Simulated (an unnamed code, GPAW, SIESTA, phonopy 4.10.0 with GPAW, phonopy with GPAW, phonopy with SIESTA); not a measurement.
**GaP (F-43m): zone-centre modes from displaced atoms**

Is this structure of GaP (F-43m) stable at the zone centre, and do the programs agree?

Program: GPAW 26.7.0. Level of theory: DFT LDA, scalar-relativistic, plane waves, GPAW PAW setups (first level). Results are calculated unless marked as measured.

**1. Starting point**

It takes space group F-43m (No. 216, cubic). The conventional cell has a = 5.451 Å, b = 5.451 Å, c = 5.451 Å, α = 90.00°, β = 90.00°, γ = 90.00°. Nearest to Ga lie 4 P at 2.36 Å. Nearest to P lie 4 Ga at 2.36 Å. Farther neighbours are not listed.

Coordinates:

```cif
data_structure
_symmetry_space_group_name_H-M 'F-43m'
_symmetry_Int_Tables_number 216
_cell_length_a 5.4505
_cell_length_b 5.4505
_cell_length_c 5.4505
_cell_angle_alpha 90.000
_cell_angle_beta 90.000
_cell_angle_gamma 90.000
_cell_volume 161.92
loop_
_atom_site_label
_atom_site_type_symbol
_atom_site_symmetry_multiplicity
_atom_site_Wyckoff_symbol
_atom_site_fract_x
_atom_site_fract_y
_atom_site_fract_z
_atom_site_occupancy
Ga1 Ga 4 a 0.00000 0.00000 0.00000 1
P1 P 4 d 0.25000 0.25000 0.75000 1
```

**2. A probe with smearing**

A cheap run with smearing and empty bands tells whether the crystal has a gap, which sets the smearing width and the k meshes later on.

This step: DFT LDA, scalar-relativistic, plane waves, PAW (unnamed code).

input.yaml

```yaml
crystal:
  lattice:
    - [0.0, 2.72525, 2.72525]
    - [2.72525, 0.0, 2.72525]
    - [2.72525, 2.72525, 0.0]
  atoms:
    - { symbol: Ga, position: [0.0, 0.0, 0.0] }
    - { symbol: P, position: [0.25, 0.25, 0.25] }
kpoints:
  mp_grid: { grid: [6, 6, 6] }
hamiltonian:
  xc: lda
scf:
  occupations: { method: gaussian, width: 0.1 }
output:
  forces: true
  stress: true
  eigenvalues: true
```

Command:

```bash
$ dft run input.yaml --threads 4 --pin off --max-ram 9216MiB --backend cpu --events-out ev --progress --plain --runs-dir out
```

Numbers of over 12 decimals in the logs are rounded to 6 here.

Log:

```text
Engine: dft, x86_64-unknown-linux-gnu
Pseudopotentials: kind: paw
Pseudopotential: Ga, paw, valence charge 13, recommended cutoff 420 eV (normal), Ga.paw
Pseudopotential: P, paw, valence charge 5, recommended cutoff 420 eV (normal), P.paw
Functional definition: SPW92
  exchange = slater_x
  correlation = pw_c
Crystal: 2 atoms, lattice volume = 40.481 Å³
Basis set: ecut = 420 eV, 749 PW (Γ)
Bands: 13, of which v1, the nominal top of the filled ones, is band 9 counted from 1 (8 counted from 0)
Symmetry: 24 space group operations
Space group: F-43m (ITA 216), of the structure as read, at distance tolerance 3.4e-5 Å
k-points: 16 of 216 (time reversal used)
Non-local potential: Ga, projectors of the file, l = 0: 2, l = 1: 2, l = 2: 3, l = 3: 1
Non-local potential: P, projectors of the file, l = 0: 2, l = 1: 2, l = 2: 2
PAW form: soft (Blöchl's): semilocal exchange-correlation on the pseudo side does not see the compensation charge
[...]
E_ewald      = -1312.644944
  E_core_change = 1.845831  (= ΣΔE_core)
  E_smearing   = -0.000000  (= −TS)
  E_closure    = 0.000000  (closes the sum)
  Σ components = -4433.738545   (vs F -4433.738545, Δ=0.00e0)
--- Forces (eV/Å), atoms counted from 1 ---
  atom   1  Ga     0.00000000    -0.00000000     0.00000000
  atom   2  P     -0.00000000     0.00000000     0.00000000
  max |Σ_I F_I| component: 9.25e-17 eV/Å
--- Stress (GPa, compression-positive) ---
       -2.730405       0.000000      -0.000000
       -0.000000      -2.730405       0.000000
        0.000000       0.000000      -2.730405
  P = ⅓ Tr σ = -2.7304 GPa (-27.304 kbar)
--- Band table (eV; the first three rows and the last of 16) ---
  k-point 0: bands = [... 5 lower, -5.6732, 6.8480, 6.8480, 6.8480, 8.4543, 10.6292, 10.6292, 10.6292]
  k-point 1: bands = [... 5 lower, -5.3172, 4.4042, 6.4703, 6.4703, 9.0909, 11.1818, 11.1818, 11.7258]
  k-point 2: bands = [... 5 lower, -4.3650, 1.5694, 5.9296, 5.9296, 8.5719, 11.5617, 11.5617, 14.2503]
  k-point 15: bands = [... 5 lower, -2.6005, 0.1418, 3.4274, 3.5340, 10.1911, 10.3705, 14.2598, 14.2846]
[key lines of the parts left out:]
SCF converged after 6 iterations
Free energy (F): -4433.738545 eV
Fermi energy:    7.591949 eV
```

Run time: 0.35 s. Hardware: 4 threads of Intel Xeon Platinum 8559C (Emerald Rapids), shared host; peak memory 0.34 GiB; 0.79 s of CPU time.

Worked out from the results:

```
pressure          : -2.730 GPa
gap on the k-mesh : 1.491 eV
volume per atom   : 20.24 Å³
```

A gap of 1.5 eV opens on this mesh, so the crystal is taken as an insulator; the start stands at -2.7 GPa.

**3. The level's own cell, GPAW LDA**

A level has its own equilibrium cell, which is sought here; levels that aren't relaxed below take the first one's cell. Plane waves don't move with the atoms and converge with the cutoff; the PAW setups add fixed atomic parts.

This step: DFT LDA, scalar-relativistic, plane waves, GPAW PAW setups (GPAW 26.7.0).

relax.py

```python
import os
import numpy as np
from ase.io import read, write
from gpaw import GPAW, PW, FermiDirac
from ase.constraints import FixSymmetry
from ase.optimize import BFGS
from ase.filters import FrechetCellFilter

def calculator(label):
    return GPAW(mode=PW(650), xc='LDA', kpts={'size': (8, 8, 8), 'gamma': True}, occupations=FermiDirac(0.01),
                convergence={'forces': 1e-4, 'density': 1e-7}, maxiter=200, txt=label + '.txt')

atoms = read('POSCAR')
atoms.set_constraint(FixSymmetry(atoms, symprec=1e-3))
atoms.calc = calculator('relax')
opt = BFGS(FrechetCellFilter(atoms), trajectory='relax.traj')
if not opt.run(fmax=0.002, steps=80):
    raise RuntimeError('relaxation not converged')
print('cell', atoms.cell.cellpar().round(4), 'volume per atom', round(atoms.get_volume() / len(atoms), 4))
```

POSCAR

```
Ga P 
 1.0000000000000000
     0.0000000000000000    2.7252500000000000    2.7252500000000000
     2.7252500000000000    0.0000000000000000    2.7252500000000000
     2.7252500000000000    2.7252500000000000    0.0000000000000000
 Ga  P  
   1   1
Direct
  0.0000000000000000  0.0000000000000000 -0.0000000000000000
  0.2500000000000000  0.2500000000000000  0.2500000000000000
```

Command:

```bash
$ mpirun -n 4 gpaw python relax.py
```

Log:

```text
[clock times left out]
Step          Energy          fmax
BFGS:    0      -10.362397        0.096960
BFGS:    1      -10.362741        0.073381
BFGS:    2      -10.363181        0.000830
cell [ 3.8431  3.8431  3.8431 60.     60.     60.    ] volume per atom 20.0682
cell [ 3.8431  3.8431  3.8431 60.     60.     60.    ] volume per atom 20.0682
cell [ 3.8431  3.8431  3.8431 60.     60.     60.    ] volume per atom 20.0682
cell [ 3.8431  3.8431  3.8431 60.     60.     60.    ] volume per atom 20.0682
```

Relaxation path:

| step | energy less that of the first step (eV) | volume (Å³) |
| --- | --- | --- |
| 1 | 0.0000 | 40.48 |
| 2 | -0.0003 | 40.40 |
| 3 | -0.0008 | 40.14 |

| conventional cell, symmetrised | before | after | change |
| --- | --- | --- | --- |
| a (Å) | 5.451 | 5.435 | -0.3 % |
| b (Å) | 5.451 | 5.435 | -0.3 % |
| c (Å) | 5.451 | 5.435 | -0.3 % |
| volume (Å³/atom) | 20.24 | 20.07 | -0.9 % |

The relaxed structure:

```xyz
2
Lattice="0.0000 2.7175 2.7175 2.7175 0.0000 2.7175 2.7175 2.7175 0.0000" Properties=species:S:1:pos:R:3 pbc="T T T"
Ga    0.0000    0.0000    0.0000
P     1.3587    1.3587    1.3587
```

Numbers from this step:

```yaml
volume_per_atom: 20.07 Å³
```

The cutoff is raised for this step, since the stress converges more slowly than the forces and a low one would shrink the cell.

**4. Forces on displaced atoms, GPAW LDA (own cell)**

At the zone centre all cells move alike, so single atoms of the unit cell are moved, by 0.02 Å along the few directions that symmetry leaves unlike.

forces.py

```python
import os
import numpy as np
from ase.io import read, write
from gpaw import GPAW, PW, FermiDirac
from glob import glob
from ase.parallel import parprint, world

def calculator(label):
    return GPAW(mode=PW(600), xc='LDA', kpts={'size': (8, 8, 8), 'gamma': True}, occupations=FermiDirac(0.01),
                convergence={'forces': 1e-4, 'density': 1e-7}, maxiter=200, txt=label + '.txt')

forces = []
for name in sorted(glob('POSCAR-*')):
    atoms = read(name, format='vasp')
    atoms.calc = calculator(name.replace('POSCAR', 'disp'))
    forces.append(atoms.get_forces())
    parprint(name, 'energy', round(atoms.get_potential_energy(), 6), 'eV  largest force', round(float(abs(forces[-1]).max()), 5), 'eV/A', flush=True)
if world.rank == 0:
    np.save('forces.npy', np.array(forces))
```

POSCAR

```
Ga P 
 1.0000000000000000
     0.0000000000000000    2.7174997999999988    2.7174997999999997
     2.7174997999999992    0.0000000000000000    2.7174997999999997
     2.7174997999999992    2.7174997999999988    0.0000000000000000
 Ga  P  
   1   1
Direct
  0.0000000000000000 -0.0000000000000000  0.0000000000000000
  0.2500000000000000  0.2500000000000001  0.2500000000000000
```

displace.py

```python
import phonopy
from phonopy.interface.calculator import read_crystal_structure, write_supercells_with_displacements

cell, info = read_crystal_structure('POSCAR', interface_mode='vasp')
ph = phonopy.Phonopy(cell, supercell_matrix=[1, 1, 1], primitive_matrix='P')
ph.generate_displacements(distance=0.02)
write_supercells_with_displacements('vasp', ph.supercell, ph.supercells_with_displacements)
ph.save('phonopy_disp.yaml')
print(len(ph.supercells_with_displacements), 'displaced supercells of', len(ph.supercell), 'atoms')
```

Command:

```bash
$ python displace.py
$ mpirun -n 4 gpaw python forces.py
```

Log:

```text
POSCAR-001 energy -10.360459 eV  largest force 0.15522 eV/A
POSCAR-002 energy -10.360459 eV  largest force 0.15522 eV/A
```

Numbers from this step:

| Property | Result |
| --- | --- |
| net force left over, by displaced cell | 0, 0 eV/Å |

The largest force component is 0.16 eV/Å.

**5. Force constants by phonopy, GPAW LDA (own cell)**

Forces over shifts give the constants, symmetry fills in the rest, and the drift of the forces is removed so that the acoustic modes vanish at Γ.

phonons.py

```python
import numpy as np
import phonopy

ph = phonopy.load('phonopy_disp.yaml', produce_fc=False, is_nac=False)
f = np.load('forces.npy')
ph.forces = f - f.mean(axis=1, keepdims=True)
ph.produce_force_constants()
ph.symmetrize_force_constants()
ph.run_qpoints([[0, 0, 0]])
print('THz', np.round(ph.qpoints.frequencies[0], 3))
ph.set_irreps([0, 0, 0], degeneracy_tolerance=0.05)
ph.show_irreps()
```

Command:

```bash
$ python phonons.py
```

Log:

```text
THz [-0.     0.     0.    11.184 11.184 11.184]

-------------------------------
  Irreducible representations
-------------------------------
q-point: [0. 0. 0.]
Point group: -43m
Point group at q-point: -43m

Original rotation matrices:

     1         2         3         4         5         6
 --------  --------  --------  --------  --------  --------
  1  0  0   0  1  0   0  0  1  -1 -1 -1  -1 -1 -1   1  0  0
  0  1  0   0  0  1  -1 -1 -1   1  0  0   0  0  1  -1 -1 -1
  0  0  1  -1 -1 -1   1  0  0   0  1  0   0  1  0   0  0  1

     7         8         9        10        11        12
 --------  --------  --------  --------  --------  --------
  0  1  0   0  0  1  -1 -1 -1   1  0  0   0  1  0   0  0  1
  1  0  0   0  1  0   1  0  0   0  1  0   0  0  1  -1 -1 -1
 -1 -1 -1   1  0  0   0  0  1  -1 -1 -1   1  0  0   0  1  0

    13        14        15        16        17        18
 --------  --------  --------  --------  --------  --------
  1  0  0   0  1  0   0  0  1  -1 -1 -1   0  1  0   0  0  1
 -1 -1 -1   1  0  0   0  1  0   0  0  1  -1 -1 -1   1  0  0
  0  1  0   0  0  1  -1 -1 -1   1  0  0   0  0  1  -1 -1 -1

    19        20        21        22        23        24
 --------  --------  --------  --------  --------  --------
 -1 -1 -1   1  0  0   0  0  1  -1 -1 -1   1  0  0   0  1  0
  0  1  0   0  0  1   1  0  0   0  1  0   0  0  1  -1 -1 -1
  1  0  0   0  1  0   0  1  0   0  0  1  -1 -1 -1   1  0  0

Transformation matrix:

 0.000  0.500  0.500
-0.500 -0.500  0.000
 0.500  0.000  0.500

Rotation matrices after transformation matrix:

     E        S4        C2        S4        C2        sgd
 --------  --------  --------  --------  --------  --------
  1  0  0   0  1  0  -1  0  0   0 -1  0   1  0  0   0  1  0
  0  1  0  -1  0  0   0 -1  0   1  0  0   0 -1  0   1  0  0
  0  0  1   0  0 -1   0  0  1   0  0 -1   0  0 -1   0  0  1

    C2        sgd       C3        sgd       C3        S4
 --------  --------  --------  --------  --------  --------
 -1  0  0   0 -1  0   0  0  1   0  0 -1   0  0  1   0  0 -1
  0  1  0  -1  0  0   1  0  0   0  1  0  -1  0  0   0 -1  0
  0  0 -1   0  0  1   0  1  0  -1  0  0   0 -1  0   1  0  0

    C3        sgd       C3        S4        C3        S4
 --------  --------  --------  --------  --------  --------
  0  0 -1   0  0  1   0  0 -1   0  0  1   0  1  0  -1  0  0
  1  0  0   0  1  0  -1  0  0   0 -1  0   0  0  1   0  0 -1
  0 -1  0   1  0  0   0  1  0  -1  0  0   1  0  0   0  1  0

    C3        sgd       C3        sgd       C3        S4
 --------  --------  --------  --------  --------  --------
  0 -1  0   1  0  0   0 -1  0   1  0  0   0  1  0  -1  0  0
  0  0  1   0  0 -1   0  0 -1   0  0  1   0  0 -1   0  0  1
 -1  0  0   0 -1  0   1  0  0   0  1  0  -1  0  0   0 -1  0

Character table:

  1 (  -0.000): T2
    ( 3,   0.0) ( 1, 180.0) ( 1, 180.0) ( 1, 180.0) ( 1, 180.0) ( 1,   0.0)
    ( 1, 180.0) ( 1,   0.0) ( 0,   0.0) ( 1,   0.0) ( 0,   0.0) ( 1, 180.0)
    ( 0,   0.0) ( 1,   0.0) ( 0,   0.0) ( 1, 180.0) ( 0,   0.0) ( 1, 180.0)
    ( 0,   0.0) ( 1,   0.0) ( 0,   0.0) ( 1,   0.0) ( 0,   0.0) ( 1, 180.0)

  4 (  11.184): T2
    ( 3,   0.0) ( 1, 180.0) ( 1, 180.0) ( 1, 180.0) ( 1, 180.0) ( 1,   0.0)
    ( 1, 180.0) ( 1,   0.0) ( 0,   0.0) ( 1,   0.0) ( 0,   0.0) ( 1, 180.0)
    ( 0,   0.0) ( 1,   0.0) ( 0,   0.0) ( 1, 180.0) ( 0,   0.0) ( 1, 180.0)
    ( 0,   0.0) ( 1,   0.0) ( 0,   0.0) ( 1,   0.0) ( 0,   0.0) ( 1, 180.0)
```

Numbers from this step:

- highest optical zone-centre mode (no LO-TO term): 373.1 cm⁻¹
- lowest optical zone-centre mode: 373.1 cm⁻¹

No LO-TO term; unit eigenvectors of the mass-weighted matrix. The modes at Γ (shares of kinetic energy by element, %):

| mode | frequency (cm⁻¹) | symmetry | Ga % | P % |
| --- | --- | --- | --- | --- |
| 1 | 0.0 | T2 | 69 | 31 |
| 2 | 0.0 | T2 | 69 | 31 |
| 3 | 0.0 | T2 | 69 | 31 |
| 4 | 373.1 | T2 | 31 | 69 |
| 5 | 373.1 | T2 | 31 | 69 |
| 6 | 373.1 | T2 | 31 | 69 |

Displacements in mode 6 (373.1 cm⁻¹), the largest set to 1:
```
Ga1  0.00 -0.44  0.12
P2   0.00  1.00 -0.27
```

The lowest optical mode at Γ lies at 373 cm⁻¹.

**6. Relaxing the cell, SIESTA LDA DZP**

A level has its own equilibrium cell, which is sought here; levels that aren't relaxed below take the first one's cell. Strictly confined atomic orbitals (DZP) keep the basis small; forces then carry an error of the basis and a ripple from the real-space grid.

This step: DFT LDA, numerical atomic orbitals (DZP), PseudoDojo norm-conserving pseudopotentials converted to PSML (SIESTA 5.4.2).

relax.py

```python
import os
import numpy as np
from ase.io import read, write
from ase.units import Rydberg
from ase.calculators.siesta import Siesta
from ase.calculators.siesta.parameters import Species
from ase.constraints import FixSymmetry
from ase.optimize import BFGS
from ase.filters import FrechetCellFilter

def calculator(label):
    return Siesta(label='siesta', directory=label, command='mpirun -n 4 siesta < PREFIX.fdf > PREFIX.out', xc='PW92', basis_set='DZP',
                  energy_shift=0.005 * Rydberg, mesh_cutoff=800 * Rydberg, spin='non-polarized', pseudo_path=os.path.abspath('pseudo'), symlink_pseudos=True,
                  species=[Species(symbol=e, basis_set='DZP', pseudopotential=e + '.psml') for e in ['Ga', 'P']],
                  fdf_arguments={'kgrid.MonkhorstPack': ['8 0 0 0.0', '0 8 0 0.0', '0 0 8 0.0'], 'SCF.DM.Tolerance': 1e-6, 'MaxSCFIterations': 200, 'SCF.MustConverge': True,
                                 'ElectronicTemperature': '0.01 eV', 'SCF.Mixer.Weight': 0.2, 'SCF.Mixer.History': 8, 'Diag.ParallelOverK': True,
                                 'Grid.CellSampling': ['0.5 0.5 0.0', '0.5 0.0 0.5', '0.0 0.5 0.5']})

atoms = read('POSCAR')
atoms.set_constraint(FixSymmetry(atoms, symprec=1e-3))
atoms.calc = calculator('relax')
opt = BFGS(FrechetCellFilter(atoms), trajectory='relax.traj')
if not opt.run(fmax=0.002, steps=80):
    raise RuntimeError('relaxation not converged')
print('cell', atoms.cell.cellpar().round(4), 'volume per atom', round(atoms.get_volume() / len(atoms), 4))
```

POSCAR is that of step 4.

Command:

```bash
$ python relax.py
```

Log:

```text
[clock times left out]
Step          Energy          fmax
BFGS:    0    -2267.313727        0.168314
BFGS:    1    -2267.314802        0.128435
BFGS:    2    -2267.316310        0.000512
cell [ 3.8237  3.8237  3.8237 60.     60.     60.    ] volume per atom 19.765
```

Relaxation path:

| step | energy less that of the first step (eV) | largest force (eV/Å) | volume (Å³) |
| --- | --- | --- | --- |
| 1 | 0.0000 | 0.0001 | 40.14 |
| 2 | -0.0011 | 0.0001 | 39.99 |
| 3 | -0.0026 | 0.0004 | 39.53 |

| conventional cell, symmetrised | before | after | change |
| --- | --- | --- | --- |
| a (Å) | 5.435 | 5.407 | -0.5 % |
| b (Å) | 5.435 | 5.407 | -0.5 % |
| c (Å) | 5.435 | 5.407 | -0.5 % |
| volume (Å³/atom) | 20.07 | 19.77 | -1.5 % |

The relaxed structure:

```xyz
2
Lattice="0.0000 2.7037 2.7037 2.7037 0.0000 2.7037 2.7037 2.7037 0.0000" Properties=species:S:1:pos:R:3 pbc="T T T"
Ga    0.0000    0.0000    0.0000
P     1.3519    1.3519    1.3519
```

Worked out from the results:

```
volume per atom : 19.77 Å³
```

Its volume is 1.5 % below that of the first level.

**7. Displaced cells, SIESTA LDA DZP (own cell)**

forces.py

```python
import os
import numpy as np
from ase.io import read, write
from ase.units import Rydberg
from ase.calculators.siesta import Siesta
from ase.calculators.siesta.parameters import Species
from glob import glob

def calculator(label):
    return Siesta(label='siesta', directory=label, command='mpirun -n 4 siesta < PREFIX.fdf > PREFIX.out', xc='PW92', basis_set='DZP',
                  energy_shift=0.005 * Rydberg, mesh_cutoff=800 * Rydberg, spin='non-polarized', pseudo_path=os.path.abspath('pseudo'), symlink_pseudos=True,
                  species=[Species(symbol=e, basis_set='DZP', pseudopotential=e + '.psml') for e in ['Ga', 'P']],
                  fdf_arguments={'kgrid.MonkhorstPack': ['8 0 0 0.0', '0 8 0 0.0', '0 0 8 0.0'], 'SCF.DM.Tolerance': 1e-6, 'MaxSCFIterations': 200, 'SCF.MustConverge': True,
                                 'ElectronicTemperature': '0.01 eV', 'SCF.Mixer.Weight': 0.2, 'SCF.Mixer.History': 8, 'Diag.ParallelOverK': True,
                                 'Grid.CellSampling': ['0.5 0.5 0.0', '0.5 0.0 0.5', '0.0 0.5 0.5']})

forces = []
for name in sorted(glob('POSCAR-*')):
    atoms = read(name, format='vasp')
    atoms.calc = calculator(name.replace('POSCAR', 'disp'))
    forces.append(atoms.get_forces())
    print(name, 'energy', round(atoms.get_potential_energy(), 6), 'eV  largest force', round(float(abs(forces[-1]).max()), 5), 'eV/A', flush=True)
np.save('forces.npy', np.array(forces))
```

POSCAR

```
Ga P 
 1.0000000000000000
     0.0000000000000000    2.7037455000000001    2.7037455000000006
     2.7037455000000006    0.0000000000000000    2.7037455000000006
     2.7037455000000006    2.7037455000000001    0.0000000000000000
 Ga  P  
   1   1
Direct
  0.0000000000000000  0.0000000000000000  0.0000000000000000
  0.2500000000000000  0.2500000000000000  0.2500000000000000
```

displace.py is that of step 4.

Command:

```bash
$ python displace.py
$ python forces.py
```

Log:

```text
POSCAR-001 energy -2267.314126 eV  largest force 0.15445 eV/A
POSCAR-002 energy -2267.314131 eV  largest force 0.15431 eV/A
```

Numbers from this step:

```
net force left over, by displaced cell : 2.10e-4, 1.10e-4 eV/Å
```

The largest force component is 0.15 eV/Å.

(Part 1 of 2 ends here.)

[Host names and launcher messages were left out of these logs when they were recorded.]

[Logs are printed without paths, hosts, clocks, repeated set-up lines and the standing remarks that a program may print on its own settings, such as how far it seeks lower states.]

[Hosts, paths, dates, database ids (printed as entryN), source tags and the programs' standing remarks are cut or masked in the printed files.]
